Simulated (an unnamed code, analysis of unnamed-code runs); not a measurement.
# SnO2 (P4_2/mnm), V_O hop (2.6 Å): attempt frequency at charge +2

Aim: the prefactor of a hop in SnO2 (P4_2/mnm) (V_O hop (2.6 Å), charge +2) from the modes of the moving atom at the start and at the top of a path found beforehand. Model: a cell of 72 host atoms with 1 O taken out.

Calculated with the unnamed code; plane-wave PAW DFT, PBEsol; finite-difference force constants of the moving atom alone.

## (1) Starting point

The cell holds 71 atoms: 24 Sn and 47 O. Its edges and angles: a = 9.537 Å, b = 9.537 Å, c = 9.637 Å, α = 90.0°, β = 90.0°, γ = 90.0°. It derives from SnO2 (space group P4_2/mnm). Nearest the centre at fractional (0.500, 0.500, 0.500): O44 at 1.18 Å, Sn61 at 1.75 Å, Sn67 at 1.76 Å, O12 at 2.56 Å, O64 at 2.56 Å, O18 at 2.56 Å, O70 at 2.57 Å, Sn42 at 3.36 Å. The cell carries charge +2.

The cell's shortest repeat is 9.5 Å.

## (2) Vibrations of the moving atom at the start point

Harmonic transition-state theory takes the prefactor from the modes at the minimum and at the top. Only the moving atom is displaced, by 0.02 Å, which takes six displaced runs and a reference; the host's atoms are held.

File qp2.start.modes/input.yaml:

```yaml
crystal:
  lattice:
    - [9.53680188, 0.0, 0.0]
    - [0.0, 9.53680188, 0.0]
    - [0.0, 0.0, 9.63728464]
  atoms:
    - { symbol: Sn, position: [0.24859989, 0.25087135, 0.16641327] }
    - { symbol: Sn, position: [0.00536836, -0.0052223, 0.00017504] }
    - { symbol: O, position: [0.096524, 0.40460577, 0.1676308] }
    - { symbol: O, position: [0.40098699, 0.09638109, 0.16848881] }
    - { symbol: O, position: [0.15352398, 0.15197966, 0.00013756] }
    - { symbol: O, position: [0.34628443, 0.34785635, 0.00018802] }
    - { symbol: Sn, position: [0.24868746, 0.24994426, 0.50017204] }
    - { symbol: Sn, position: [-0.0046475, 0.00476893, 0.33153893] }
    - { symbol: O, position: [0.09354443, 0.40053654, 0.50016649] }
    - { symbol: O, position: [0.40042646, 0.0958214, 0.50018419] }
    - { symbol: O, position: [0.15288034, 0.15496229, 0.33318932] }
    - { symbol: O, position: [0.34651817, 0.35430999, 0.33612618] }
    - { symbol: Sn, position: [0.24862776, 0.25091013, 0.83390881] }
    - { symbol: Sn, position: [-0.00462325, 0.00479229, 0.66881253] }
    - { symbol: O, position: [0.0964832, 0.40458598, 0.83270644] }
    - { symbol: O, position: [0.40108146, 0.09651333, 0.83187197] }
    - { symbol: O, position: [0.15289971, 0.15498208, 0.66714004] }
    - { symbol: O, position: [0.34652345, 0.35442452, 0.66419623] }
    - { symbol: Sn, position: [0.25166769, 0.74845549, 0.16796382] }
    - { symbol: Sn, position: [-0.00065558, 0.50141359, 0.00016834] }
    - { symbol: O, position: [0.0988249, 0.90131043, 0.17120683] }
    - { symbol: O, position: [0.40531789, 0.59480228, 0.16946335] }
    - { symbol: O, position: [0.155903, 0.65193549, 0.00015736] }
    - { symbol: O, position: [0.34822533, 0.84422914, 0.00019106] }
    - { symbol: Sn, position: [0.23307139, 0.76707986, 0.50017506] }
    - { symbol: Sn, position: [-0.0007381, 0.49949236, 0.33399686] }
    - { symbol: O, position: [0.08806503, 0.9121179, 0.50017564] }
    - { symbol: O, position: [0.16195278, 0.64746833, 0.33940502] }
    - { symbol: O, position: [0.35275633, 0.83804566, 0.33941163] }
    - { symbol: Sn, position: [0.25169224, 0.74847854, 0.83238663] }
    - { symbol: Sn, position: [-0.00071264, 0.49952292, 0.66632393] }
    - { symbol: O, position: [0.09885137, 0.90133489, 0.82914316] }
    - { symbol: O, position: [0.40532248, 0.59480511, 0.83088309] }
    - { symbol: O, position: [0.16207541, 0.64741408, 0.66093923] }
    - { symbol: O, position: [0.35269821, 0.83817225, 0.66094196] }
    - { symbol: Sn, position: [0.75386745, 0.24628491, 0.16468055] }
    - { symbol: Sn, position: [0.49873436, 0.00080283, 0.00017656] }
    - { symbol: O, position: [0.60159009, 0.39858548, 0.15663437] }
    - { symbol: O, position: [0.90472546, 0.0953696, 0.16414754] }
    - { symbol: O, position: [0.65506289, 0.14963365, 0.00017083] }
    - { symbol: O, position: [0.85053135, 0.34506343, 0.00017222] }
    - { symbol: Sn, position: [0.74949118, 0.25065537, 0.50017217] }
    - { symbol: Sn, position: [0.50063026, 0.00085935, 0.33402011] }
    - { symbol: O, position: [0.58739293, 0.41277314, 0.50017257] }
    - { symbol: O, position: [0.9004727, 0.09965346, 0.50017577] }
    - { symbol: O, position: [0.64884641, 0.15986557, 0.33360242] }
    - { symbol: O, position: [0.84037913, 0.35118131, 0.33360426] }
    - { symbol: Sn, position: [0.75386032, 0.24627923, 0.83566308] }
    - { symbol: Sn, position: [0.5006553, 0.00088469, 0.66634798] }
    - { symbol: O, position: [0.60158064, 0.3985753, 0.84371459] }
    - { symbol: O, position: [0.9047602, 0.09540365, 0.83620229] }
    - { symbol: O, position: [0.64894818, 0.15978597, 0.66674021] }
    - { symbol: O, position: [0.8402974, 0.35128655, 0.6667405] }
    - { symbol: Sn, position: [0.74923752, 0.75151689, 0.16643961] }
    - { symbol: Sn, position: [0.49765661, 0.50249046, 0.00017388] }
    - { symbol: O, position: [0.59558015, 0.90368009, 0.1676388] }
    - { symbol: O, position: [0.9036143, 0.59904393, 0.1684713] }
    - { symbol: O, position: [0.65227313, 0.65388047, 0.00016011] }
    - { symbol: O, position: [0.8481861, 0.84660256, 0.00021106] }
    - { symbol: Sn, position: [0.75020224, 0.75145692, 0.50017312] }
    - { symbol: Sn, position: [0.51300141, 0.48707172, 0.31904041] }
    - { symbol: O, position: [0.59963057, 0.90662138, 0.50017832] }
    - { symbol: O, position: [0.90430763, 0.59970428, 0.50016019] }
    - { symbol: O, position: [0.64570535, 0.6536433, 0.33614672] }
    - { symbol: O, position: [0.84518653, 0.84722827, 0.33320838] }
    - { symbol: Sn, position: [0.7492756, 0.75154816, 0.8339341] }
    - { symbol: Sn, position: [0.5130774, 0.48714259, 0.68130748] }
    - { symbol: O, position: [0.59555971, 0.90364245, 0.83271431] }
    - { symbol: O, position: [0.90374907, 0.59914663, 0.83185791] }
    - { symbol: O, position: [0.64582632, 0.65363802, 0.66422291] }
    - { symbol: O, position: [0.84519876, 0.84725069, 0.66715619] }
  symmetry: { detect: false }
total_charge: 2
basis:
  ecutwfc: 420
  xc_grid: 2
hamiltonian:
  xc: pbesol
kpoints:
  mp_grid: { grid: [1, 1, 1], shift: [0.25, 0.25, 0.25] }
scf:
  occupations: { method: fixed }
  max_iter: 120
phonons:
  supercell: [1, 1, 1]
  displaced_sites: [43]
  amplitude: 0.02
```

Command:

```bash
$ dft run input.yaml --threads 4 --pin off --max-ram 14131MiB --backend cpu --events-out ev --progress --plain --runs-dir out
```

Numbers of over 12 decimals in the logs are rounded to 6 here.

Output:

```text
[... repeated set-up lines and file paths are left out, and long positions are rounded to six places ...]
Engine: dft, aarch64-unknown-linux-gnu
Pseudopotentials: kind: paw
Pseudopotential: Sn, paw, valence charge 14, recommended cutoff 420 eV (normal), Sn.paw
Pseudopotential: O, paw, valence charge 6, recommended cutoff 420 eV (normal), O.paw
Functional definition: PBEsol
  exchange = pbesol_x
  correlation = pbesol_c
Crystal: 71 atoms, lattice volume = 876.517 Å³
Basis set: ecut = 420 eV, 17113 PW (Γ), exchange–correlation on 128×128×144 points (8 copies of the dense FFT grid, shifted against one another)
Bands: 379, of which v1, the nominal top of the filled ones, is band 308 counted from 1 (307 counted from 0)
Symmetry: 1 space group operations
k-points: 1
Non-local potential: Sn, projectors of the file, l = 0: 2, l = 1: 2, l = 2: 2, l = 3: 2
Non-local potential: O, projectors of the file, l = 0: 2, l = 1: 2, l = 2: 1
PAW form: soft (Blöchl's): semilocal exchange-correlation on the pseudo side does not see the compensation charge
PAW frozen core: Sn, regenerated for the run's functional, and the local potential with it (the file was generated under x = pbe(κ = 0.804, μ = 0.219515), c = pbe(β = 0.066725))
PAW frozen core: O, regenerated for the run's functional, and the local potential with it (the file was generated under x = pbe(κ = 0.804, μ = 0.219515), c = pbe(β = 0.066725))
PAW one-centre angular grid: Sn, 590 points (default); XC on 64 Gauss nodes
PAW one-centre angular grid: O, 110 points (default); XC on 64 Gauss nodes
Initial density: superposition of atomic densities (neutral atoms scaled as one to the charged cell's electrons: chi_scale 0, normalization atom), corrected by the library's trained network
Initial wavefunctions: pseudopotential atomic-orbital guess
Functional: x = pbesol(κ = 0.804, μ = 0.123457), c = pbesol(β = 0.046)
SCF iter   1: F=—  HF=-169175.808705 eV  |F-HF|=—  |Δ(HF+E_count)|=         —  Δρ=1.32e-2  dr2=1.57e0  ethr=1.77e-3  ⟨swp⟩=4.0  Hψ=1377  notcnv=0  defer=69
preconditioner: auto → Resta (q_TF=auto, 2.573 Å⁻¹)  ε∞=3.6  [insulator: Δε(μ)=1.828 eV  Ē_g=19.340 eV  n_scr=250 (ndim 8)  ℏωp=31.1 eV  f_vac=0.032  ε∞_Penn≈3.6]
SCF iter   2: F=—  HF=-169175.379730 eV  |F-HF|=—  |Δ(HF+E_count)|=   4.29e-1  Δρ=3.15e-3  dr2=9.87e-2  ethr=2.55e-4  ⟨swp⟩=2.0  Hψ=559  notcnv=0  defer=69
SCF iter   3: F=—  HF=-169175.352180 eV  |F-HF|=—  |Δ(HF+E_count)|=   2.76e-2  Δρ=1.51e-3  dr2=3.30e-2  ethr=1.60e-5  ⟨swp⟩=2.0  Hψ=455  notcnv=0  defer=69
SCF iter   4: F=—  HF=-169175.341721 eV  |F-HF|=—  |Δ(HF+E_count)|=   1.05e-2  Δρ=7.34e-4  dr2=4.75e-3  ethr=5.35e-6  ⟨swp⟩=2.0  Hψ=622  notcnv=0  defer=69
SCF iter   5: F=—  HF=-169175.341216 eV  |F-HF|=—  |Δ(HF+E_count)|=   5.05e-4  Δρ=2.68e-4  dr2=7.53e-4  ethr=7.71e-7  ⟨swp⟩=2.0  Hψ=620  notcnv=0  defer=69
SCF iter   6: F=—  HF=-169175.341455 eV  |F-HF|=—  |Δ(HF+E_count)|=   2.39e-4  Δρ=8.98e-5  dr2=1.04e-4  ethr=1.22e-7  ⟨swp⟩=2.0  Hψ=455  notcnv=0  defer=69
SCF iter   7: F=—  HF=-169175.341529 eV  |F-HF|=—  |Δ(HF+E_count)|=   7.39e-5  Δρ=6.85e-5  dr2=3.88e-5  ethr=1.68e-8  ⟨swp⟩=2.0  Hψ=622  notcnv=0  defer=67
SCF iter   8: F=—  HF=-169175.343014 eV  |F-HF|=—  |Δ(HF+E_count)|=   1.49e-3  Δρ=1.79e-5  dr2=2.75e-6  ethr=6.30e-9  ⟨swp⟩=2.0  Hψ=545  notcnv=0  defer=67
SCF iter   9: F=—  HF=-169175.343016 eV  |F-HF|=—  |Δ(HF+E_count)|=   1.51e-6  Δρ=5.71e-6  dr2=2.51e-7  ethr=4.47e-10  ⟨swp⟩=2.0  Hψ=619  notcnv=0  defer=67
SCF iter  10: F=—  HF=-169175.343016 eV  |F-HF|=—  |Δ(HF+E_count)|=   1.97e-7  Δρ=4.24e-6  dr2=1.38e-7  ethr=4.07e-11  ⟨swp⟩=2.0  Hψ=500  notcnv=0  defer=67
[...]
SCF 1 converged in 13 iterations: F = -169175.343016 eV  dr2 = 3.90e-10
  greatest PAW one-centre occupation: 0.997 electrons in one spin orbital (limit 2), on the Sn atom at site 54 (counted from 0), in its partial waves of l = 2
Initial density: handed on by an earlier stage of this run
Initial wavefunctions: those handed on with the density
[...]
SCF 2 converged in 10 iterations: F = -169175.341348 eV  dr2 = 9.06e-11
[...]
SCF 3 converged in 7 iterations: F = -169175.341395 eV  dr2 = 3.48e-11
[...]
SCF 4 converged in 10 iterations: F = -169175.341391 eV  dr2 = 9.56e-11
[...]
SCF 5 converged in 7 iterations: F = -169175.341352 eV  dr2 = 3.62e-11
[...]
SCF iter   8: F=—  HF=-169175.338386 eV  |F-HF|=—  |Δ(HF+E_count)|=   2.76e-9  Δρ=6.01e-7  dr2=2.71e-9  ethr=1.00e-12  ⟨swp⟩=2.0  Hψ=500  notcnv=0  defer=67
SCF iter   9: F=-169175.338386 eV  HF=-169175.338386 eV  |F-HF|=8.73e-11  |Δ(HF+E_count)|=  3.49e-10  Δρ=1.03e-7  dr2=5.92e-11  ethr=1.00e-12  ⟨swp⟩=4.0  Hψ=1561  notcnv=0
SCF 6 converged in 9 iterations: F = -169175.338386 eV  dr2 = 5.92e-11
iter 1 solved again at ethr=1.08e-9 eV; its pass at ethr=3.10e-3 eV (dr2=6.68e-6 eV) is discarded
SCF iter   1: F=—  HF=-169175.338340 eV  |F-HF|=—  |Δ(HF+E_count)|=         —  Δρ=7.12e-5  dr2=4.63e-6  ethr=1.08e-9  ⟨swp⟩=3.0  Hψ=1396  notcnv=0  defer=67
SCF iter   2: F=—  HF=-169175.338388 eV  |F-HF|=—  |Δ(HF+E_count)|=   4.76e-5  Δρ=3.56e-5  dr2=1.12e-6  ethr=7.52e-10  ⟨swp⟩=2.0  Hψ=597  notcnv=0  defer=67
SCF iter   3: F=—  HF=-169175.338388 eV  |F-HF|=—  |Δ(HF+E_count)|=   3.90e-7  Δρ=1.03e-5  dr2=5.08e-7  ethr=1.82e-10  ⟨swp⟩=2.0  Hψ=620  notcnv=0  defer=67
SCF iter   4: F=—  HF=-169175.338388 eV  |F-HF|=—  |Δ(HF+E_count)|=   8.42e-8  Δρ=1.18e-6  dr2=6.35e-9  ethr=8.24e-11  ⟨swp⟩=2.0  Hψ=620  notcnv=0  defer=67
SCF iter   5: F=—  HF=-169175.338388 eV  |F-HF|=—  |Δ(HF+E_count)|=  8.73e-10  Δρ=5.58e-7  dr2=2.10e-9  ethr=1.03e-12  ⟨swp⟩=2.0  Hψ=620  notcnv=0  defer=67
SCF iter   6: F=—  HF=-169175.338388 eV  |F-HF|=—  |Δ(HF+E_count)|=  1.75e-10  Δρ=1.89e-7  dr2=2.42e-10  ethr=1.00e-12  ⟨swp⟩=2.0  Hψ=442  notcnv=0  defer=67
SCF iter   7: F=-169175.338388 eV  HF=-169175.338388 eV  |F-HF|=2.91e-11  |Δ(HF+E_count)|=    0.00e0  Δρ=5.62e-8  dr2=2.02e-11  ethr=1.00e-12  ⟨swp⟩=4.0  Hψ=1137  notcnv=0
SCF 7 converged in 7 iterations: F = -169175.338388 eV  dr2 = 2.02e-11
SCF converged after 13 iterations
Free energy (F): -169175.343016 eV
Harris-Foulkes:  -169175.343016 eV  (|F-HF|=0.00e0)
Internal energy: -169175.343016 eV  (E = F + TS)
E sigma→0 (E₀):  -169175.343016 eV
Fermi energy:    8.813121 eV
--- Per-component energies (eV) ---
  E_band       = -1712.816889
  E_kinetic    = 12745.257012
  E_local      = -35188.349932  (includes V_loc(G=0)·N_el)
  E_nonlocal   = 1615.542181
  E_hartree    = 18175.033565
  E_xc         = -12430.113686
  E_vxc        = -6619.045306  (∫ρ·V_xc dr)
  E_paw        = -104999.530989  (= ΣΔE_a)
  E_vpaw       = -10616.404480  (= ΣTr[D̂ρ^β])
  E_aug_tail   = 0.115807  (compensation charges beyond the density's cutoff)
  E_ewald      = -49101.791660
  E_core_change = 8.494686  (= ΣΔE_core)
  E_smearing   = -0.000000  (= −TS)
  E_closure    = 0.000000  (closes the sum)
  E_deformation_potential = 34.756538  (in the stress; not in F)
  Σ components = -169175.343016   (vs F -169175.343016, Δ=0.00e0)
--- Forces (eV/Å), atoms counted from 1 ---
  atom   1  Sn    -0.00033979     0.00034146     0.00060750
  atom   2  Sn     0.00050630    -0.00036000     0.00000641
  [... 4 atoms left out ...]
  atom   7  Sn    -0.00046564     0.00060376     0.00027112
  [... 4 atoms left out ...]
  atom  12  O     -0.00040692     0.00005415    -0.00015593
  [... 5 atoms left out ...]
  atom  18  O     -0.00090454     0.00009717     0.00016146
  [... 23 atoms left out ...]
  atom  42  Sn     0.00097312    -0.00082493    -0.00001101
  [... 1 atom left out ...]
  atom  44  O     -0.00038143     0.00018528    -0.00005974
  [... 15 atoms left out ...]
  atom  60  Sn    -0.00101468     0.00050960     0.00018746
  atom  61  Sn    -0.00084209     0.00113888     0.00086549
  [... 2 atoms left out ...]
  atom  64  O     -0.00018762     0.00033408     0.00003359
  [... 2 atoms left out ...]
  atom  67  Sn    -0.00093653     0.00127949    -0.00106477
  [... 2 atoms left out ...]
  atom  70  O     -0.00002876     0.00054787     0.00008839
  [... 1 atom left out ...]
  max |Σ_I F_I| component: 2.24e-6 eV/Å
--- Band table (eV) ---
  k-point 0: bands = ["-12.2616", "-12.1512", "-12.1169", "-12.0883", [... 371 left out ...] "19.6087", "19.6572", "19.6767", "19.6853"]
--- Phonons: 6 displaced members + reference (amplitude 0.02 Å, Σ member SCF iterations 50) ---
  symmetry images taken by strict's conditions (phonons.symmetry_images: auto; settled by no image being taken that strict refuses)
  force constants formed among 1 of 71 sites (O 43); the other 70 at rest. The modes move the named sites alone.
  the frequencies, the zero-point energy and the sums are of the block with the acoustic sum rule laid on its rows. Row sums over every site: 6.5e-5 eV/Å² at the most
  transpose residual: 2.6e-5 eV/Å²
  largest component of a force at the reference: 3.8e-4 eV/Å on a named site, 2.3e-3 eV/Å on a site at rest
  frequencies among the named sites at Γ of the cell (cm⁻¹): 250.50 465.49 627.33
  unstable modes among the named sites: 0
  frequencies as built, with no sum rule (cm⁻¹): 250.50 465.49 627.33
  zero-point energy: 0.083275 eV/cell   skipped modes (ω ≤ 0): 0
  not written: the harmonic force-constant file, the file of eigenvectors (these modes' are written with the force constants), the density of states and the dispersion, which are of every site
```

Wall time 3.2 min (4 threads of Arm Neoverse V1, shared host); peak memory 1.9 GiB.

Read from the output:

* free energy: -169175.3430 eV
* frequencies of moving atom: 250.5, 465.5, 627.3 cm⁻¹ (negative: imaginary)

The three modes are 250, 465 and 627 cm⁻¹: all real, a minimum for this atom with the others held.

(Continued in part 2 of 2.)

[Logs are printed without paths, hosts, clocks, repeated set-up lines and the standing remarks that a program may print on its own settings, such as how far it seeks lower states.]

[Hosts, paths, dates, database ids (printed as entryN), source tags and the programs' standing remarks are cut or masked in the printed files.]
